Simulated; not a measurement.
**How settings change the result for amorphous carbon (160 atoms)**

Aim: see how far forces, energy and pressure of amorphous carbon (160 atoms) move when the settings change, and what each change costs. A setting counts as converged where the r.m.s. difference of forces stays under 1 % of the r.m.s. force.

Program: an electronic-structure code. Level of theory: Kohn-Sham DFT, PBE, PAW (set soft_2), plane waves. Results are calculated unless marked as measured.

## 1. The starting structure

The cell holds 160 atoms: 160 C. Cell: a = 12.112 Å, b = 12.112 Å, c = 12.112 Å, α = 90.0°, β = 90.0°, γ = 90.0°. 160 atoms (160 C) placed at random at 1.8 g/cm³, melted at 5500 K for 10 ps at fixed volume with the LCBOP (Los and Fasolino, Phys. Rev. B 68, 024107 (2003)). Quenched from 4800 K to 300 K at 500 K/ps and fixed volume, held 5 ps, then minimised at fixed cell.

Limits known from the start: The quench rate of 500 K/ps far exceeds what a furnace or splat quench reaches, so expect more defects and frozen-in strain than in a real sample. The network of bonds at the start is that of the classical potential that made the cell, and needn't be the one that DFT or experiment would give. Sampling is at Γ alone, for a cell whose shortest periodic width is 12 Å.

## 2. Plane-wave single point

The first run fixes the reference, at a cutoff of 420 eV.

File input.yaml:

```yaml
crystal:
  lattice:
    - [12.1119, 0.0, 0.0]
    - [0.0, 12.1119, 0.0]
    - [0.0, 0.0, 12.1119]
  atoms:
    - { symbol: C, position: [0.61177, 0.86914, 0.6133] }
    - { symbol: C, position: [0.8496, 0.64455, 0.81167] }
    - { symbol: C, position: [0.41882, 0.32582, 0.05432] }
    - { symbol: C, position: [0.19723, 0.29479, 0.35868] }
    - { symbol: C, position: [0.96433, 0.75014, 0.18581] }
    - { symbol: C, position: [0.7618, 0.0201, 0.56576] }
    - { symbol: C, position: [0.90358, 0.14777, 0.26663] }
    - { symbol: C, position: [0.50342, 0.43006, 0.69241] }
    - { symbol: C, position: [0.81637, 0.13932, 0.8458] }
    - { symbol: C, position: [0.03909, 0.31491, 0.2279] }
    - { symbol: C, position: [0.81831, 0.76126, 0.83161] }
    - { symbol: C, position: [0.83864, 0.94698, 0.27137] }
    - { symbol: C, position: [0.99901, 0.23547, 0.80308] }
    - { symbol: C, position: [0.22866, 0.97738, 0.49243] }
    - { symbol: C, position: [0.19315, 0.51022, 0.10537] }
    - { symbol: C, position: [0.60299, 0.14128, 0.21981] }
    - { symbol: C, position: [0.25424, 0.61947, 0.79389] }
    - { symbol: C, position: [0.2117, 0.31138, 0.84767] }
    - { symbol: C, position: [0.36484, 0.08479, 0.02975] }
    - { symbol: C, position: [0.31518, 0.01983, 0.82774] }
    - { symbol: C, position: [0.15968, 0.60818, 0.60358] }
    - { symbol: C, position: [0.08189, 0.33997, 0.33887] }
    - { symbol: C, position: [0.94173, 0.58147, 0.5549] }
    - { symbol: C, position: [0.07776, 0.76624, 0.3668] }
    - { symbol: C, position: [0.83704, 0.84694, 0.05158] }
    - { symbol: C, position: [0.93853, 0.33936, 0.75694] }
    - { symbol: C, position: [0.22693, 0.31638, 0.47675] }
    - { symbol: C, position: [0.55001, 0.98331, 0.01782] }
    - { symbol: C, position: [0.80209, 0.2073, 0.65685] }
    - { symbol: C, position: [0.44065, 0.99333, 0.06996] }
    - { symbol: C, position: [0.59212, 0.40243, 0.51221] }
    - { symbol: C, position: [0.37513, 0.21787, 0.39375] }
    [... 122 atom lines left out ...]
    - { symbol: C, position: [0.577, 0.45434, 0.02118] }
    - { symbol: C, position: [0.25336, 0.86153, 0.29903] }
    - { symbol: C, position: [0.12098, 0.23319, 0.79999] }
    - { symbol: C, position: [0.71403, 0.78472, 0.8996] }
    - { symbol: C, position: [0.50823, 0.83899, 0.67401] }
    - { symbol: C, position: [0.66726, 0.57089, 0.74098] }
kpoints:
  mp_grid: { grid: [1, 1, 1] }
hamiltonian:
  xc: pbe
scf:
  occupations: { method: gaussian, width: 0.025 }
output:
  forces: true
  stress: true
  populations: true
  dos:
    method: { smearing: { sigma: 0.08 } }
    de: 0.1
    projected: { site_lists: { C: [C] } }
  eigenvalues: true
  write_density: true
  write_potential: true
  volumetric_format: npy
```

The run is started by

```bash
$ dft run input.yaml --threads 4 --pin off --max-ram 8192MiB --backend cpu --events-out ev --progress --plain --runs-dir out
```

Numbers of over 12 decimals in the logs are rounded to 6 here.

Output:

```text
Engine: dft, aarch64-unknown-linux-gnu
Pseudopotentials: kind: paw
Pseudopotential: C, paw, valence charge 4, recommended cutoff 420 eV (normal), C.paw
[... 5 lines on functional and potentials left out ...]
Crystal: 160 atoms, lattice volume = 1776.793 Å³
Basis set: ecut = 420 eV, 34697 PW (Γ), exchange–correlation on 162×162×162 points (8 copies of the dense FFT grid, shifted against one another)
Bands: 480, of which v1, the nominal top of the filled ones, is band 320 counted from 1 (319 counted from 0)
Symmetry: 1 space group operations
Space group: P1 (ITA 1), of the structure as read, at distance tolerance 1.2e-4 Å
k-points: 1
[... 3 lines on functional and potentials left out ...]
Initial density: superposition of atomic densities (neutral atoms: chi_scale 0, normalization atom), corrected by the library's trained network
Initial wavefunctions: pseudopotential atomic-orbital guess
Functional: x = pbe(κ = 0.804, μ = 0.219515), c = pbe(β = 0.066725)
SCF iter   1: F=—  HF=-39977.782407 eV  |F-HF|=—  |Δ(HF+E_count)|=         —  Δρ=1.42e-2  dr2=6.02e0  ethr=1.77e-3  ⟨swp⟩=6.0  Hψ=2109  notcnv=0  defer=91
preconditioner: auto → LDOS  [insulator: Δε(μ)=0.032 eV  Ē_g=13.063 eV  σ=0.025 eV  W_gap=0.64  n_scr=364 (ndim 8)  ℏωp=22.3 eV  f_vac=0.134  D(μ)=59.61/eV (n_scr^D=460)  ε∞_Penn≈3.9  β→1.0]
SCF iter   2: F=—  HF=-39977.270911 eV  |F-HF|=—  |Δ(HF+E_count)|=   5.11e-1  Δρ=7.58e-3  dr2=1.67e0  ethr=9.41e-4  ⟨swp⟩=3.0  Hψ=806  notcnv=0  defer=145
SCF iter   3: F=—  HF=-39977.114359 eV  |F-HF|=—  |Δ(HF+E_count)|=   1.57e-1  Δρ=3.94e-3  dr2=5.10e-1  ethr=2.61e-4  ⟨swp⟩=2.0  Hψ=540  notcnv=0  defer=145
SCF iter   4: F=—  HF=-39977.094297 eV  |F-HF|=—  |Δ(HF+E_count)|=   2.01e-2  Δρ=2.80e-3  dr2=2.65e-1  ethr=7.97e-5  ⟨swp⟩=2.0  Hψ=589  notcnv=0  defer=145
SCF iter   5: F=—  HF=-39977.085038 eV  |F-HF|=—  |Δ(HF+E_count)|=   9.26e-3  Δρ=1.65e-3  dr2=8.87e-2  ethr=4.15e-5  ⟨swp⟩=2.0  Hψ=400  notcnv=0  defer=145
SCF iter   6: F=—  HF=-39977.083524 eV  |F-HF|=—  |Δ(HF+E_count)|=   1.51e-3  Δρ=8.33e-4  dr2=2.06e-2  ethr=1.39e-5  ⟨swp⟩=2.0  Hψ=401  notcnv=0  defer=145
SCF iter   7: F=—  HF=-39977.082917 eV  |F-HF|=—  |Δ(HF+E_count)|=   6.06e-4  Δρ=4.05e-4  dr2=4.83e-3  ethr=3.22e-6  ⟨swp⟩=2.0  Hψ=608  notcnv=0  defer=145
SCF iter   8: F=—  HF=-39977.082732 eV  |F-HF|=—  |Δ(HF+E_count)|=   1.85e-4  Δρ=1.77e-4  dr2=8.44e-4  ethr=7.55e-7  ⟨swp⟩=2.0  Hψ=401  notcnv=0  defer=145
SCF iter   9: F=—  HF=-39977.082724 eV  |F-HF|=—  |Δ(HF+E_count)|=   8.61e-6  Δρ=9.13e-5  dr2=2.19e-4  ethr=1.32e-7  ⟨swp⟩=2.0  Hψ=504  notcnv=0  defer=145
SCF iter  10: F=—  HF=-39977.082722 eV  |F-HF|=—  |Δ(HF+E_count)|=   1.43e-6  Δρ=4.99e-5  dr2=6.63e-5  ethr=3.43e-8  ⟨swp⟩=2.0  Hψ=575  notcnv=0  defer=145
SCF iter  11: F=—  HF=-39977.086256 eV  |F-HF|=—  |Δ(HF+E_count)|=   3.53e-3  Δρ=2.83e-5  dr2=2.35e-5  ethr=1.04e-8  ⟨swp⟩=2.0  Hψ=769  notcnv=0  defer=145
SCF iter  12: F=—  HF=-39977.086255 eV  |F-HF|=—  |Δ(HF+E_count)|=   1.07e-6  Δρ=1.60e-5  dr2=7.76e-6  ethr=3.67e-9  ⟨swp⟩=2.0  Hψ=412  notcnv=0  defer=145
SCF iter  13: F=—  HF=-39977.086255 eV  |F-HF|=—  |Δ(HF+E_count)|=   2.26e-7  Δρ=9.99e-6  dr2=3.00e-6  ethr=1.21e-9  ⟨swp⟩=2.0  Hψ=571  notcnv=0  defer=145
SCF iter  14: F=—  HF=-39977.086255 eV  |F-HF|=—  |Δ(HF+E_count)|=   1.46e-7  Δρ=6.54e-6  dr2=1.35e-6  ethr=4.69e-10  ⟨swp⟩=2.0  Hψ=573  notcnv=0  defer=145
SCF iter  15: F=—  HF=-39977.086255 eV  |F-HF|=—  |Δ(HF+E_count)|=   7.82e-8  Δρ=3.83e-6  dr2=4.44e-7  ethr=2.11e-10  ⟨swp⟩=2.0  Hψ=574  notcnv=0  defer=145
SCF iter  16: F=—  HF=-39977.086255 eV  |F-HF|=—  |Δ(HF+E_count)|=   2.45e-8  Δρ=2.19e-6  dr2=1.38e-7  ethr=6.94e-11  ⟨swp⟩=2.0  Hψ=494  notcnv=0  defer=145
SCF iter  17: F=-39977.086255 eV  HF=-39977.086255 eV  |F-HF|=2.23e-8  |Δ(HF+E_count)|=   1.11e-8  Δρ=1.03e-6  dr2=2.97e-8  ethr=1.56e-11  ⟨swp⟩=31.0  Hψ=4272  notcnv=0
SCF 1 converged in 17 iterations: F = -39977.086255 eV  dr2 = 2.97e-8
  greatest PAW one-centre occupation: 0.690 electrons in one spin orbital (limit 2), on the C atom at site 94 (counted from 0), in its partial waves of l = 0
WARN: The input density's exchange-correlation potential varies sharply where the density is thin. Do not read a vacuum level from v_tot or v_xc, or from such a field of the output density. On a cell that repeats whose density bears no net charge and no dipole along the vacuum's axis use v_es (v_loc + v_h of the components); [...]
SCF converged after 17 iterations
Free energy (F): -39977.086255 eV
Harris-Foulkes:  -39977.086255 eV  (|F-HF|=2.23e-8)
Internal energy: -39977.065728 eV  (E = F + TS)
E sigma→0 (E₀):  -39977.075991 eV
Entropy (-TS):   -0.020527 eV (-0.128 meV/atom)
Fermi energy:    4.460542 eV
--- Per-component energies (eV) ---
  E_band       = -2480.412144
  E_kinetic    = 13959.208661
  E_local      = -34190.226828  (includes V_loc(G=0)·N_el)
  E_nonlocal   = 4275.859643
  E_hartree    = 11873.391422
  E_xc         = -7492.433122
  E_vxc        = -9263.550615  (∫ρ·V_xc dr)
  E_paw        = -15830.546225  (= ΣΔE_a)
  E_vpaw       = -1008.485250  (= ΣTr[D̂ρ^β])
  E_aug_tail   = 0.001092  (compensation charges beyond the density's cutoff)
  E_ewald      = -12572.320369
  E_smearing   = -0.020527  (= −TS)
  E_closure    = -0.000000  (closes the sum)
  Σ components = -39977.086255   (vs F -39977.086255, Δ=0.00e0)
--- Forces (eV/Å), atoms counted from 1 ---
  atom   1  C      0.36238396     1.10037028    -0.32841000
  atom   2  C      2.77929921    -1.08143950     1.02590850
  atom   3  C     -0.82613159     0.96862361    -1.50060076
  atom   4  C      0.21453297     1.11901831     1.92682309
  atom   5  C      0.81885966     0.59371581    -1.26214231
  atom   6  C     -0.48749442    -1.82818236     0.02813391
  atom   7  C     -1.31407682    -0.59464674     1.55362542
  atom   8  C     -1.42864939    -0.31625323    -0.68837616
  atom   9  C     -1.52784475     0.68002456     1.42321799
  atom  10  C     -0.56845766    -0.77664987     1.45898202
  atom  11  C     -0.25829974    -1.08906587     1.19507966
  atom  12  C      0.37547333    -2.57837250     1.56906433
  atom  13  C     -0.82263091    -2.26409888     0.66315980
  atom  14  C     -0.25452492    -2.44383122    -4.84138581
[...]
atom 159  C     -0.95187253    -0.71111733    -2.53792035
  atom 160  C     -0.09386255    -0.05008490    -2.09551472
  max |Σ_I F_I| component: 3.91e-5 eV/Å
--- Stress (GPa, compression-positive) ---
      -15.363557      -2.038402       0.952108
       -2.038402     -16.083827      -0.589854
        0.952108      -0.589854     -18.225074
  P = ⅓ Tr σ = -16.5575 GPa (-165.575 kbar)
--- Band table (eV) ---
  k-point 0: bands = ["-14.4806", "-14.2924", "-14.0550", "-13.9121", [... 464 levels ...], "12.9882", "13.0120", "13.0427", "13.0698", "13.0972", "13.1710", "13.1827", "13.1945", "13.2319", "13.2944", "13.3449", "13.3690"]
--- Löwdin populations: 160 sites ---
  site symbol       q [e]
     0      C      3.9945
     1      C      3.9183
     2      C      3.9919
[...]
159      C      3.9563
  spilling = 0.009309 (of n_electrons = 640.000000)
```

The job ended after 70 s (4 threads of Arm Neoverse V1, shared host; peak memory 2.4 GiB).

In the SCF lines HF is the Harris–Foulkes energy and dr2 the Hartree energy of the density residual, in eV; the loop may stop once dr2 is under the threshold and the program's other checks hold. Hψ counts applications of the Hamiltonian.

The program notes that the exchange-correlation potential is rough where the density is thin.

The run gave:

* free energy: -39977.0863 eV
* free energy per atom: -249.8568 eV/atom
* SCF cycles: 17
* pressure: -16.56 GPa
* r.m.s. force component: 1.385 eV/Å
* longest force: 5.877 eV/Å
* Fermi energy: 4.461 eV
* levels partly filled by over 2 per cent: 2
* spilling of the projection: 0.009309

The r.m.s. force component of 1.4 eV/Å and the pressure of -17 GPa set the scale for the differences below.

## 3. Dispersion D4

Semilocal functionals miss long-range dispersion, so a term for it is added. Such a term doesn't depend on the density, so the levels stay.

This step: Kohn-Sham DFT, PBE+D4, PAW (set soft_2), plane waves.

input.yaml, the sections that differ from step 2:

```yaml
hamiltonian:
  xc: pbe
  dispersion: d4
output:
  forces: true
  stress: true
  populations: true
  dos:
    method: { smearing: { sigma: 0.15 } }
    de: 0.1
    projected: { site_lists: { C: [C] } }
  eigenvalues: true
# crystal, kpoints, scf: as in step 2
```

Output:

```text
[...]
Crystal: 160 atoms, lattice volume = 1776.793 Å³
Basis set: ecut = 420 eV, 34697 PW (Γ), exchange–correlation on 162×162×162 points (8 copies of the dense FFT grid, shifted against one another)
Bands: 480, of which v1, the nominal top of the filled ones, is band 320 counted from 1 (319 counted from 0)
Symmetry: 1 space group operations
[...]
k-points: 1
[...]
SCF iter   1: F=—  HF=-40001.223252 eV  |F-HF|=—  |Δ(HF+E_count)|=         —  Δρ=1.42e-2  dr2=6.02e0  ethr=1.77e-3  ⟨swp⟩=6.0  Hψ=2109  notcnv=0  defer=91
[...]
SCF iter  16: F=—  HF=-40000.527100 eV  |F-HF|=—  |Δ(HF+E_count)|=   2.45e-8  Δρ=2.19e-6  dr2=1.38e-7  ethr=6.94e-11  ⟨swp⟩=2.0  Hψ=494  notcnv=0  defer=145
SCF iter  17: F=-40000.527100 eV  HF=-40000.527100 eV  |F-HF|=2.23e-8  |Δ(HF+E_count)|=   1.12e-8  Δρ=1.03e-6  dr2=2.98e-8  ethr=1.56e-11  ⟨swp⟩=26.0  Hψ=3019  notcnv=0
SCF 1 converged in 17 iterations: F = -40000.527100 eV  dr2 = 2.98e-8
[...]
SCF converged after 17 iterations
Free energy (F): -40000.527100 eV
[...]
Internal energy: -40000.506574 eV  (E = F + TS)
E sigma→0 (E₀):  -40000.516837 eV
Entropy (-TS):   -0.020527 eV (-0.128 meV/atom)
Fermi energy:    4.460542 eV
[...]
Σ components = -40000.527100   (vs F -40000.527100, Δ=0.00e0)
--- Forces (eV/Å), atoms counted from 1 ---
  atom   1  C      0.36648710     1.10134322    -0.31344749
  atom   2  C      2.78238633    -1.05609295     1.01088823
  atom   3  C     -0.83327085     0.96208834    -1.49866221
  atom   4  C      0.21637527     1.11071662     1.92222074
[...]
atom 160  C     -0.10065713    -0.03170516    -2.11641675
  max |Σ_I F_I| component: 3.75e-5 eV/Å
--- Stress (GPa, compression-positive) ---
      -17.408889      -2.035997       0.945973
       -2.035998     -18.099050      -0.591573
        0.945973      -0.591573     -20.279906
  P = ⅓ Tr σ = -18.5959 GPa (-185.959 kbar)
--- Band table (eV) ---
[...]
--- Löwdin populations: 160 sites ---
  site symbol       q [e]
     0      C      3.9945
     1      C      3.9183
     2      C      3.9919
[...]
159      C      3.9563
  spilling = 0.009309 (of n_electrons = 640.000000)
```

Wall time 71 s (4 threads); peak memory 2.5 GiB; 4.5 min of CPU time.

Forces differ from the reference by 12 meV/Å r.m.s., 0.86 % of their size; the pressure by -2.0 GPa.

## 4. Cutoff 600 eV

A higher cutoff tests whether the basis of the reference is converged. It goes from 420 to 600 eV.

This step: Kohn-Sham DFT, PBE, PAW (set soft_2), plane waves.

input.yaml, the sections that differ from step 3:

```yaml
hamiltonian:
  xc: pbe
output:
  forces: true
  stress: true
  populations: true
  dos:
    method: { smearing: { sigma: 0.08 } }
    de: 0.1
    projected: { site_lists: { C: [C] } }
  eigenvalues: true
basis:
  ecutwfc: "600 eV"
# crystal, kpoints, scf: as in step 3
```

Output:

```text
[...]
Crystal: 160 atoms, lattice volume = 1776.793 Å³
Basis set: ecut = 600 eV, 59373 PW (Γ), exchange–correlation on 200×200×200 points (8 copies of the dense FFT grid, shifted against one another)
Bands: 480, of which v1, the nominal top of the filled ones, is band 320 counted from 1 (319 counted from 0)
Symmetry: 1 space group operations
[...]
k-points: 1
[...]
SCF iter   1: F=—  HF=-39978.293693 eV  |F-HF|=—  |Δ(HF+E_count)|=         —  Δρ=1.42e-2  dr2=6.03e0  ethr=1.77e-3  ⟨swp⟩=6.0  Hψ=2114  notcnv=0  defer=91
[...]
SCF iter  16: F=—  HF=-39977.585956 eV  |F-HF|=—  |Δ(HF+E_count)|=   3.25e-8  Δρ=2.22e-6  dr2=1.42e-7  ethr=7.09e-11  ⟨swp⟩=2.0  Hψ=412  notcnv=0  defer=145
SCF iter  17: F=-39977.585956 eV  HF=-39977.585956 eV  |F-HF|=2.22e-8  |Δ(HF+E_count)|=   1.28e-8  Δρ=1.03e-6  dr2=2.90e-8  ethr=1.56e-11  ⟨swp⟩=24.0  Hψ=3011  notcnv=0
SCF 1 converged in 17 iterations: F = -39977.585956 eV  dr2 = 2.90e-8
[...]
SCF converged after 17 iterations
Free energy (F): -39977.585956 eV
[...]
Internal energy: -39977.565432 eV  (E = F + TS)
E sigma→0 (E₀):  -39977.575694 eV
Entropy (-TS):   -0.020524 eV (-0.128 meV/atom)
Fermi energy:    4.460146 eV
[...]
Σ components = -39977.585956   (vs F -39977.585956, Δ=0.00e0)
--- Forces (eV/Å), atoms counted from 1 ---
  atom   1  C      0.36239262     1.10147648    -0.32845931
  atom   2  C      2.77855453    -1.08101019     1.02577870
  atom   3  C     -0.82757070     0.96764882    -1.50021523
  atom   4  C      0.21370871     1.11887518     1.92481363
[...]
atom 160  C     -0.09358024    -0.04975532    -2.09517235
  max |Σ_I F_I| component: 4.19e-5 eV/Å
--- Stress (GPa, compression-positive) ---
      -15.362832      -2.038230       0.952646
       -2.038230     -16.085618      -0.588889
        0.952646      -0.588889     -18.226770
  P = ⅓ Tr σ = -16.5584 GPa (-165.584 kbar)
--- Band table (eV) ---
[...]
--- Löwdin populations: 160 sites ---
  site symbol       q [e]
     0      C      3.9945
     1      C      3.9184
     2      C      3.9920
[...]
159      C      3.9564
  spilling = 0.009301 (of n_electrons = 640.000000)
```

Wall time 1.7 min (4 threads); peak memory 3.8 GiB.

Forces differ from the reference by 0.71 meV/Å r.m.s., 0.051 % of their size, well within a tolerance of 1 %; the energy by -3.1 meV/atom. It took 1.7 min and 17 cycles; the reference's time can't be set against it, since the two runs asked for unlike analyses.

(Part 1 of 3 ends here.)

[Logs are printed without paths, hosts, clocks, repeated set-up lines and the standing remarks that a program may print on its own settings, such as how far it seeks lower states.]

[Hosts, paths, dates, database ids (printed as entryN), source tags and the programs' standing remarks are cut or masked in the printed files.]
